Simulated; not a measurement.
# SnS (F-43m): phonons and vibrational spectra

Aim: the vibrations of SnS (F-43m), their spectra, and whether the structure is stable.

Program: an electronic-structure code. Level of theory: DFT PBEsol, scalar-relativistic, plane waves, PAW; PAW set soft_1. Results are calculated unless marked as measured.

This is a report of a sequence of runs, with most program output left out.

### Step 1. The structure

Symmetry: F-43m, No. 216, cubic system. The conventional cell has a = 6.530 Å, b = 6.530 Å, c = 6.530 Å, α = 90.00°, β = 90.00°, γ = 90.00°. Sn has 4 S at 2.83 Å nearest. Nearest to S lie 4 Sn at 2.83 Å. Farther neighbours and most contacts between anions are not listed.

### Step 2. Bringing the structure to rest, k-mesh 10×10×10, smearing width 0.01 eV

Harmonic phonons are second derivatives at a point where the forces vanish, and they are wanted at zero stress, so atoms and cell are relaxed first.

Input file input.yaml:

```yaml
crystal:
  lattice:
    - [0.0, 3.265142, 3.265142]
    - [3.265142, 0.0, 3.265142]
    - [3.265142, 3.265142, 0.0]
  atoms:
    - { symbol: Sn, position: [0.0, 0.0, 0.0] }
    - { symbol: S, position: [0.75, 0.75, 0.75] }
kpoints:
  mp_grid: { grid: [10, 10, 10] }
hamiltonian:
  xc: pbesol
  pseudopotentials: { kind: paw, paw: { folder: soft_1 }, xc_functional: pbe }
scf:
  occupations: { method: gaussian, width: 0.01 }
output:
  forces: true
  stress: true
  eigenvalues: true
  write_density: true
  write_potential: true
  elf: true
  volumetric_format: npy
relax:
  adjacent_minimum: "off"
  f_tol: 0.005
  max_steps: 80
  cell: { stress_tol: 0.05 }
```

On the command line:

```
$ dft run input.yaml --threads 4 --pin off --max-ram 10240MiB --backend cpu --events-out ev --progress --plain --runs-dir out
```

Wall time 6.6 s (4 threads of Arm Neoverse V1, shared host); peak memory 0.4 GiB.

The steps of the relaxation:

| step | energy less that of the first step (eV) | largest force component (eV/Å) | pressure (GPa) | volume (Å³) |
| --- | --- | --- | --- | --- |
| 1 | 0.0000 | 0.0000 | -1.76 | 69.62 |
| 2 | -0.0189 | 0.0000 | 0.48 | 65.32 |
| 3 | -0.0200 | 0.0000 | -0.04 | 66.19 |
| 4* | -0.0198 | 0.0000 | -0.04 | 66.19 |

Relaxation steps marked * repeat the geometry before them on a plane-wave basis chosen anew for their cell, so energy and pressure can jump there.

Forces are held to the 24 operations that the run works with; a distortion that breaks them can't arise in this run.

| conventional cell, symmetrised | before | after | change |
| --- | --- | --- | --- |
| a (Å) | 6.530 | 6.421 | -1.7 % |
| b (Å) | 6.530 | 6.421 | -1.7 % |
| c (Å) | 6.530 | 6.421 | -1.7 % |
| volume (Å³/atom) | 34.81 | 33.10 | -4.9 % |

The relaxed structure:

```xyz
2
Lattice="0.0000 3.2106 3.2106 3.2106 0.0000 3.2106 3.2106 3.2106 0.0000" Properties=species:S:1:pos:R:3 pbc="T T T"
Sn    0.0000    0.0000    0.0000
S     4.8159    4.8159    4.8159
```

This step gave:

* pressure: -0.04384 GPa
* volume per atom: 33.10 Å³
* gap on the k-mesh: 0 eV

Electrostatic potential energy in the ac plane of a cell with a along [110], b along [-110] and c along [001] of the cube at fractional y = 0.000, with atoms of Sn and S within 0.2 Å of it. With pseudopotentials it is smooth inside the atoms' cores, unlike the true potential.

Values in eV, 9 rows by 16 columns, each cell a mean:
```
 -9 -16   4   8   8   6  -9 -14  -9 -16   4   8   8   6  -9 -14
 -4   3   7   8   8   8   5  -2  -4   3   7   8   8   8   5  -2
  8   8   9   9   9   9   8   8   8   8   9   9   9   9   8   8
  9   9   9   9   9   9   9   9   9   9   9   9   9   9   9   9
 10   9   9   8   8   9   9  10  10   9   9   8   8   9   9  10
  9   9   6  -9 -12   2   9   9   9   9   6  -9 -12   2   9   9
  7   7  -4 -32 -31 -15   6   7   7   7  -4 -32 -31 -15   6   7
-11  -1   1 -18 -22  -3   2  -9 -11  -1   1 -18 -22  -3   2  -9
 -1 -18   3   6   6   5 -12  -8  -1 -18   3   6   6   5 -12  -8
```
Columns run along a (9.1 Å; values clipped at the 3rd and 97th percentile), rows up along c (6.4 Å), edges of the conventional cell, whose origin can differ from the input's. Atoms in or near the plane, at fractional coordinates: Sn at (0.50, 0.00), Sn at (0.00, 0.00), S at (0.75, 0.25), S at (0.25, 0.25).

Valence density in the ac plane of a cell with a along [110], b along [-110] and c along [001] of the cube at fractional y = 0.000, with atoms of Sn and S within 0.2 Å of it. It is the smooth field of the valence electrons, not physical close to the nuclei.

Ten steps, logarithmic in the rise over the least value, from '_' (0 e/Å³) to '@' (11 e/Å³), each cell a mean:
```
@@%%++::..______..::++%%@@@@**--..________..--**@@
##++--..__________..--++##**==::..________..::==**
--::..____________....::----::..____________..::--
....__________________........________________....
__________________________________________________
__________________________________________________
__________________________________________________
__________________________________________________
__________......__________________........________
______....::--::....____________..::::::::..______
______::--======--..__________..::--====--::..____
____..::==++==++==::..________::--========--::____
......--====::====--..........::==++----++==::....
::::::--==++==++==--::::::::::::==++====++--::::::
++==::::--======--::::==++==--::--========--::--==
%%##==::::::--::::::==##%%%%++--::::----::::--++%%
@@%%++::..........::++%%@@@@##--::........::--##@@
```
Columns run along a (9.1 Å), rows up along c (6.4 Å), edges of the conventional cell, whose origin can differ from the input's. Atoms in or near the plane, at fractional coordinates: Sn at (0.50, 0.00), Sn at (0.00, 0.00), S at (0.75, 0.25), S at (0.25, 0.25).

ELF in the ac plane of a cell with a along [110], b along [-110] and c along [001] of the cube at fractional y = 0.000, with atoms of Sn and S within 0.2 Å of it. It is the smooth field of the valence electrons, not physical close to the nuclei.

Ten even steps from '_' (0.00) to '@' (0.83), each cell a mean:
```
__..--==::......::==--..____::==--........--==::__
::--====::______::====--::::====--..____..--====::
======--..______..--==========--::________::======
----::..__________..::------::..____________::::--
....__________________......____________________..
__________________________________________________
__________________________________________________
__________......__________________........________
______..--======--..__________..::--====--::..____
____::==##%%%%%%##==::______..--**##%%%%##**--..__
__..==##@@@@@@@@@@##==..____::**%%@@@@@@@@%%++::__
__..++%%@@##==##@@%%==..__..--##@@@@++++@@@@##::__
::::==%%@@--__==@@%%==::::::--##@@##....##@@##--::
----==##@@##==##@@##==--------++@@@@==++@@@@++----
------++%%@@@@@@%%++----------==##@@@@@@@@##==----
..::----++%%%%%%++----::....----==##%%%%##==----..
____------======------______::------====------::__
```
Columns run along a (9.1 Å), rows up along c (6.4 Å), edges of the conventional cell, whose origin can differ from the input's. Atoms in or near the plane, at fractional coordinates: Sn at (0.50, 0.00), Sn at (0.00, 0.00), S at (0.75, 0.25), S at (0.25, 0.25).

In this step the volume went from 34.81 to 33.10 Å³/atom.

### Step 3. Bringing the structure to rest, k-mesh 12×12×12, smearing width 0.1 eV

The relaxation is repeated from its end, on the mesh and smearing that suit the cell and gap now reached.

input.yaml, the sections that differ from step 2:

```yaml
crystal:
  lattice:
    - [0.0, 3.2106123176, 3.2106123176]
    - [3.2106123176, 0.0, 3.2106123176]
    - [3.2106123176, 3.2106123176, 0.0]
  atoms:
    - { symbol: Sn, position: [0.0, 0.0, 0.0] }
    - { symbol: S, position: [0.75, 0.75, 0.75] }
kpoints:
  mp_grid: { grid: [12, 12, 12] }
scf:
  occupations: { method: gaussian, width: 0.1 }
output:
  forces: true
  stress: true
  eigenvalues: true
# hamiltonian, relax: as in step 2
```

Elapsed: 6.1 s, on 4 threads; peak memory 0.42 GiB.

Little changed from the start: no atom moved by 0.005 Å and no cell edge by 0.1 %.

This step gave:

- pressure: 0.01766 GPa
- volume per atom: 33.03 Å³

In this step the volume went from 33.10 to 33.03 Å³/atom.

### Step 4. Tight relaxation

Phonons need a cell at rest on their own settings, so the relaxation is repeated with tight tolerances on forces and stress, using the mesh and the filling of the phonon run that follows.

input.yaml, the sections that differ from step 3:

```yaml
crystal:
  lattice:
    - [0.0, 3.2083604843, 3.2083604843]
    - [3.2083604843, 0.0, 3.2083604843]
    - [3.2083604843, 3.2083604843, 0.0]
  atoms:
    - { symbol: Sn, position: [0.0, 0.0, 0.0] }
    - { symbol: S, position: [0.75, 0.75, 0.75] }
scf:
  occupations: { method: methfessel_paxton, width: 0.2 }
output:
  forces: true
  stress: true
  eigenvalues: true
  write_density: true
  write_potential: true
  elf: true
  volumetric_format: npy
relax:
  adjacent_minimum: "off"
  f_tol: 0.001
  max_steps: 60
  cell: { stress_tol: 0.01 }
# kpoints, hamiltonian: as in step 3
```

Run time: 6.5 s. Hardware: 4 threads; peak memory 0.43 GiB.

Little changed from the start: no atom moved by 0.005 Å and no cell edge by 0.1 %.

This step gave:

```
pressure        : -0.007455 GPa
volume per atom : 33.05 Å³
```

Valence density in the ac plane of a cell with a along [110], b along [-110] and c along [001] of the cube at fractional y = 0.000, with atoms of Sn and S within 0.2 Å of it. It is the smooth field of the valence electrons, not physical close to the nuclei.

Ten steps, logarithmic in the rise over the least value, from '0' (0 e/Å³) to '9' (11 e/Å³), each cell a mean:
```
9852100012589963100001369
7531000001357642100001246
3210000001123321000000123
1100000000011110000000011
0000000000000000000000000
0000000000000000000000000
0000000000000000000000000
0000000000000000000000000
0000011100000000011110000
0001123211000000122221000
0002344431000001234432100
0012454542100002344443200
1113442443111112453354211
2223454543222222454453222
5422344432245432344443234
8742223222478853223322358
9852111112589973211112379
```
Columns run along a (9.1 Å), rows up along c (6.4 Å), edges of the conventional cell, whose origin can differ from the input's. Atoms in or near the plane, at fractional coordinates: Sn at (0.50, 0.00), Sn at (0.00, 0.00), S at (0.75, 0.25), S at (0.25, 0.25).

Electrostatic potential energy in the ac plane of a cell with a along [110], b along [-110] and c along [001] of the cube at fractional y = 0.000, with atoms of Sn and S within 0.2 Å of it. With pseudopotentials it is smooth inside the atoms' cores, unlike the true potential.

Ten even steps from '0' (-34 eV) to '9' (10 eV), each cell a mean:
```
9437999997359725899998528
3258999998523237899998732
5689999999865678999999875
8899999999988899999999998
9999999999999999999999999
9999999999999999999999999
9999999999999999999999999
9999999999999999999999999
9999999999999999999999999
9999998999999999998899999
9999853589999999964469999
9998400058999999720027999
9998201038999999601106999
7888400048887888710027888
3478753578743368863368863
5248888888425426888888624
9627999997269935899998539
```
Columns run along a (9.1 Å; values clipped at the 3rd and 97th percentile), rows up along c (6.4 Å), edges of the conventional cell, whose origin can differ from the input's. Atoms in or near the plane, at fractional coordinates: Sn at (0.50, 0.00), Sn at (0.00, 0.00), S at (0.75, 0.25), S at (0.25, 0.25).

ELF in the ac plane of a cell with a along [110], b along [-110] and c along [001] of the cube at fractional y = 0.000, with atoms of Sn and S within 0.2 Å of it. It is the smooth field of the valence electrons, not physical close to the nuclei.

Values, 9 rows by 16 columns, each cell a mean:
```
0.12 0.32 0.30 0.10 0.09 0.24 0.36 0.17 0.12 0.32 0.30 0.10 0.09 0.24 0.36 0.17
0.32 0.31 0.17 0.03 0.02 0.11 0.28 0.32 0.32 0.31 0.17 0.03 0.02 0.11 0.28 0.32
0.10 0.07 0.02 0.01 0.01 0.02 0.05 0.10 0.10 0.07 0.02 0.01 0.01 0.02 0.05 0.10
0.02 0.02 0.02 0.04 0.04 0.03 0.02 0.02 0.02 0.02 0.02 0.04 0.04 0.03 0.02 0.02
0.01 0.06 0.22 0.37 0.39 0.27 0.10 0.02 0.01 0.06 0.22 0.37 0.39 0.27 0.10 0.02
0.04 0.29 0.68 0.79 0.78 0.74 0.42 0.07 0.04 0.29 0.68 0.79 0.78 0.74 0.42 0.07
0.16 0.38 0.79 0.44 0.26 0.80 0.52 0.18 0.16 0.38 0.79 0.44 0.26 0.80 0.52 0.18
0.30 0.33 0.65 0.75 0.69 0.74 0.39 0.30 0.30 0.33 0.65 0.75 0.69 0.74 0.39 0.30
0.06 0.26 0.33 0.49 0.53 0.36 0.30 0.10 0.06 0.26 0.33 0.49 0.53 0.36 0.30 0.10
```
Columns run along a (9.1 Å), rows up along c (6.4 Å), edges of the conventional cell, whose origin can differ from the input's. Atoms in or near the plane, at fractional coordinates: Sn at (0.50, 0.00), Sn at (0.00, 0.00), S at (0.75, 0.25), S at (0.25, 0.25).

The forces vanish by symmetry and the pressure is -0.007 GPa, within the tolerances set. The cell now holds 33.05 Å³/atom.

### Step 5. Zone-centre response

The zone centre comes first: it holds the modes that light can see, as far as symmetry allows. No field response is asked, since the mesh shows no gap.

input.yaml, the sections that differ from step 4:

```yaml
crystal:
  lattice:
    - [0.0, 3.209302437, 3.209302437]
    - [3.209302437, 0.0, 3.209302437]
    - [3.209302437, 3.209302437, 0.0]
  atoms:
    - { symbol: Sn, position: [0.0, 0.0, 0.0] }
    - { symbol: S, position: [0.75, 0.75, 0.75] }
output:
  eigenvalues: true
phonons:
  method: dfpt
# kpoints, hamiltonian, scf: as in step 4
# relax: removed
```

Elapsed: 13 s, on 4 threads; peak memory 0.7 GiB; 48 s of CPU time.

This step gave:

```yaml
sum_rule_residual_before_enforcement: 2.14e-5 eV/Å²
point_group: -43m
highest_optical_mode_at_the_zone_centre_no_lo_to_term: 152.9 cm⁻¹
lowest_optical_zone_centre_mode: 152.9 cm⁻¹
```

Patterns of degenerate modes are one choice out of their space. The modes at Γ (shares of kinetic energy by element, %):

| mode | frequency (cm⁻¹) | symmetry | Sn % | S % |
| --- | --- | --- | --- | --- |
| 1 | 0.0 | acoustic | 79 | 21 |
| 2 | 0.0 | acoustic | 79 | 21 |
| 3 | 0.0 | acoustic | 79 | 21 |
| 4 | 152.9 | T2 | 21 | 79 |
| 5 | 152.9 | T2 | 21 | 79 |
| 6 | 152.9 | T2 | 21 | 79 |

Displacements in mode 6 (152.9 cm⁻¹), the largest set to 1:
```
Sn1  0.00  0.00 -0.27
S2   0.00  0.00  1.00
```

Before it was imposed, the acoustic sum rule was missed by 2.1e-5 eV/Å². Small misses are needed for a sound result but don't prove that mesh and cutoff are converged. The lowest optical mode is real, 153 cm⁻¹.

### Step 6. The dispersion

Stability and thermal properties need the whole zone. Linear response on a 4×4×4 q mesh gives force constants as far as a supercell of that size would.

input.yaml: that of step 5 with these lines changed.

```diff
@@ -19 +19,8 @@
   method: dfpt
+  qmesh: [4, 4, 4]
+  temperatures: { t_max: 1000, t_step: 50 }
+  qpath:
+    path:
+      - [[0.0, 0.0, 0.0], [-0.5, -0.5, 0.0], [-0.375, -0.375, 0.25]]
+      - [[-0.375, 0.0, 0.375], [0.0, 0.0, 0.0], [0.0, 0.0, 0.5], [-0.5, -0.25, 0.25], [-0.5, -0.5, 0.0]]
+    npoints: 10
```

The job ended after 5.4 min (4 threads; peak memory 3.4 GiB).

This step gave:

```
sum-rule residual before enforcement                    : 2.06e-5 eV/Å²
lowest frequency on the path                            : -120.4 cm⁻¹
highest frequency on the path or at a solved wavevector : 199.6 cm⁻¹
lowest mode on the q mesh (acoustic modes at Γ apart)   : -120.4 cm⁻¹
```

Frequencies (cm⁻¹) solved at each irreducible wavevector; negative means imaginary. Frequencies by wavevector, by row:

| q in reciprocal lattice units | star | mode 1 | mode 2 | mode 3 | mode 4 | mode 5 | mode 6 |
| --- | --- | --- | --- | --- | --- | --- | --- |
| 0 0 0 | 1 | 0 | 0 | 0 | 152.9 | 152.9 | 152.9 |
| 0 0 0.25 | 8 | -25.2 | -25.2 | 52.7 | 142.7 | 142.7 | 189 |
| 0 0 -0.5 | 4 | -30.1 | -30.1 | 102.3 | 133.1 | 133.1 | 175.9 |
| 0 0.25 0.25 | 6 | -76.3 | -76.3 | 76 | 104.2 | 104.2 | 198.7 |
| 0 0.25 -0.5 | 24 | -81.7 | -71.8 | 90 | 98.5 | 107.5 | 192.7 |
| 0 0.25 -0.25 | 12 | -85.2 | -32.1 | 83.5 | 106.5 | 130.3 | 176.9 |
| 0 -0.5 -0.5 | 3 | -120.4 | -120.4 | 77.1 | 77.1 | 102.4 | 186.3 |
| 0.25 -0.5 -0.25 | 6 | -103.2 | -91.9 | 78.7 | 89.4 | 114.8 | 190.6 |

Interpolated from a 4×4×4 q mesh. The phonon branches at the labelled points (cm⁻¹):

| point | branch 1 | branch 2 | branch 3 | branch 4 | branch 5 | branch 6 |
| --- | --- | --- | --- | --- | --- | --- |
| Γ | 0 | 0 | 0 | 153 | 153 | 153 |
| halfway | -76 | -76 | 76 | 104 | 104 | 199 |
| X | -120 | -120 | 77 | 77 | 102 | 186 |
| halfway | -116 | -108 | 78 | 80 | 107 | 189 |
| U | -109 | -77 | 81 | 92 | 113 | 191 |
| jump to K | -109 | -77 | 81 | 92 | 113 | 191 |
| halfway | -60 | -20 | 67 | 118 | 142 | 180 |
| Γ | 0 | 0 | 0 | 153 | 153 | 153 |
| halfway | -25 | -25 | 53 | 143 | 143 | 189 |
| L | -30 | -30 | 102 | 133 | 133 | 176 |
| halfway | -80 | -48 | 93 | 108 | 115 | 187 |
| W | -103 | -92 | 79 | 89 | 115 | 191 |
| halfway | -109 | -104 | 78 | 83 | 110 | 190 |
| X | -120 | -120 | 77 | 77 | 102 | 186 |

Tetrahedra on a 20×20×20 mesh, mean over bins of 5 cm-1. Interpolated from a 4×4×4 q mesh. Table of phonon density of states by wavenumber; read off at these points:

wavenumber (cm⁻¹), phonon density of states (1/cm⁻¹/cell) and a bar:
```
     -122     0.0000 
     -112     0.0096 ####
     -108     0.0271 ##########
     -102     0.0249 #########
      -98     0.0202 ########
      -88     0.0196 #######
      -78     0.0194 #######
      -68     0.0204 ########
      -62     0.0213 ########
      -52     0.0232 #########
      -42     0.0239 #########
      -32     0.0211 ########
      -28     0.0177 #######
      -18     0.0047 ##
       -8     0.0009 
        2     0.0000 
        8     0.0001 
       18     0.0003 
       28     0.0009 
       38     0.0017 #
       42     0.0022 #
       52     0.0035 #
       62     0.0053 ##
       72     0.0077 ###
       78     0.0261 ##########
       88     0.0733 ###########################
       98     0.0352 #############
      108     0.0588 ######################
      112     0.0807 ##############################
      122     0.0259 ##########
      132     0.0227 ########
      142     0.0138 #####
      148     0.0103 ####
      158     0.0003 
      168     0.0010 
      178     0.0087 ###
      182     0.0415 ###############
      188     0.0684 #########################
      192     0.0653 ########################
      202     0.0000
```

(Part 1 of 2 ends here.)

[Logs are printed without paths, hosts, clocks, repeated set-up lines and the standing remarks that a program may print on its own settings, such as how far it seeks lower states.]

[Hosts, paths, dates, database ids (printed as entryN), source tags and the programs' standing remarks are cut or masked in the printed files.]
